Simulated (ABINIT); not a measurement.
An input for ABINIT 10.8.3.22 (patched build) (LiHF2 (R-3m)):

```
acell 3*1.0 Angstrom
rprim 
  1.466983587415 0.846963369091 4.366688724100
  -1.466983587415 0.846963369091 4.366688724100
  0.000000000000 -1.693926738182 4.366688724100
ntypat 3
znucl 3 1 9
natom 4
typat 1 2 3 3
xred 
  0.000000000000 0.000000000000 0.000000000000
  0.500000000000 0.500000000000 0.500000000000
  0.413301880000 0.413301880000 0.413301880000
  0.586698120000 0.586698120000 0.586698120000
pp_dirpath "pseudos"
pseudos "Li.upf, H.upf, F.upf"
ecut 36
ngkpt 4 4 4
nshiftk 1
shiftk 0 0 0
kptopt 1
chksymbreak 0
istwfk *1
occopt 1
irdwfk 1
optdriver 3
nband 43
ecuteps 2.6
inclvkb 2
awtr 1
symchi 1
gwcalctyp 1
nfreqre 0
nfreqim 8
gwrpacorr 1
indata_prefix "in"
outdata_prefix "out"
tmpdata_prefix "tmp"
```

```sh
abinit run.abi > log
```

How long will it take on 1 MPI rank of Arm Neoverse V1, shared host, and how much memory?

It took 70 s; on shared hardware allow 35 s to 2.3 min. Peak host memory was 0.37 GiB.

[Paths, hosts, dates, memory and timing lines, banners, echoed tables and standing remarks are left out of the program output.]

[Logs are printed without paths, hosts, clocks, repeated set-up lines and the standing remarks that a program may print on its own settings, such as how far it seeks lower states.]

[Runs of the session that timed out or met a known fault of the program may be left out.]

[Hosts, paths, dates, database ids (printed as entryN), source tags and the programs' standing remarks are cut or masked in the printed files.]

[G0W0 gaps are taken among the corrected bands and points alone; a level outside them can change the order at an edge.]

[Where the unnamed code stands beside ABINIT at settings called matched, ABINIT's density can come from a denser mesh and the files from another edition; pairs whose starting gaps differed by over 0.03 eV were left out, so agreement reads better than it is.]
